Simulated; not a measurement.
# WC (Qusongite, P-6m2): optical mode 1 A2'' against strain, fitted and tested on a withheld row

System: WC (Qusongite, P-6m2), 1 C and 1 W in the cell. From the study “WC (Qusongite, P-6m2) under uniaxial strain along c”.

Method: DFT LDA, scalar-relativistic, plane waves, PAW; PAW set soft_1. Settings shared by all rows: cutoff 420 eV. These are harmonic frequencies at zero temperature: anharmonic shifts, linewidths and thermal expansion are left out. Spin-orbit coupling is left out, which can matter for the heavy elements here. The PAW files were made for PBE; the program adapts parts of them to the functional of the run, but their partial waves stay those of PBE, an approximation that was not tested in this session. Only the zone centre was solved, so an instability at another wavevector cannot show here.

Optical modes are counted from below at rest and tracked from member to member by their patterns, and modes that stay within 0.3 cm⁻¹ of each other stand once; labels, where given, are those at rest; the edges not held and the atoms are relaxed in each cell; all runs use 18×18×16 k points and Methfessel-Paxton smearing of 0.2 eV.

Results; the value marked ? is withheld:

```csv
strain (%),optical mode 1 A2'' (cm⁻¹)
-4,662.4
-3,647.8
-2,?
-1,618.5
0,601.3
1,581.8
2,560.5
3,537.8
4,514.6
```

Q: Choose a law, fit it, and give the withheld optical mode 1 A2'' (strain = -2 %).

**Law.** A mode that keeps its pattern shifts smoothly with strain, linearly at first; a cubic holds the slope and its change. In symbols, ω = c0 + c1 x + c2 x² + c3 x³, x in %, with optical mode 1 A2'' in cm⁻¹.

**Fit.** Least squares on 8 rows gives c0 = 600.739, c1 = -18.328, c2 = -0.79454 and c3 = -0.0081901.

```csv
strain (%),computed,fit,computed − fit
-4,662.4,661.86,0.54
-3,647.8,648.79,-0.99
-1,618.5,618.28,0.22
0,601.3,600.74,0.56
1,581.8,581.61,0.19
2,560.5,560.84,-0.34
3,537.8,538.38,-0.58
4,514.6,514.19,0.41
```

At zero strain the mode shifts by -18.3 cm⁻¹, or -3.05 %, for each percent of strain.

**Prediction.** At strain = -2 % the law predicts 634.28 cm⁻¹. The computed value is 633.4 cm⁻¹, 0.88 below the prediction (0.1 % of it). The row lies between fitted rows, so this is an interpolation. The miss is 1.6 times the rms residual of the fit, 0.54.

Wall times in the study that this comes from, which may hold more runs than are used here (LDA, WC, 2 atoms, cutoff 420 eV), all on 4 threads of Arm Neoverse V2, shared host:

| run | k-mesh | runs | wall time |
| --- | --- | --- | --- |
| cell relaxation | 9×9×8 | 1 | 2.9 s |
| cell relaxation | 18×18×14 | 1 | 7.6 s |
| cell relaxation | 18×18×16 | 9 | 7.5 to 30 s each |
| DFPT phonons | 18×18×16 | 9 | 19 to 20 s each |

[Logs are printed without paths, hosts, clocks, repeated set-up lines and the standing remarks that a program may print on its own settings, such as how far it seeks lower states.]

[Hosts, paths, dates, database ids (printed as entryN), source tags and the programs' standing remarks are cut or masked in the printed files.]
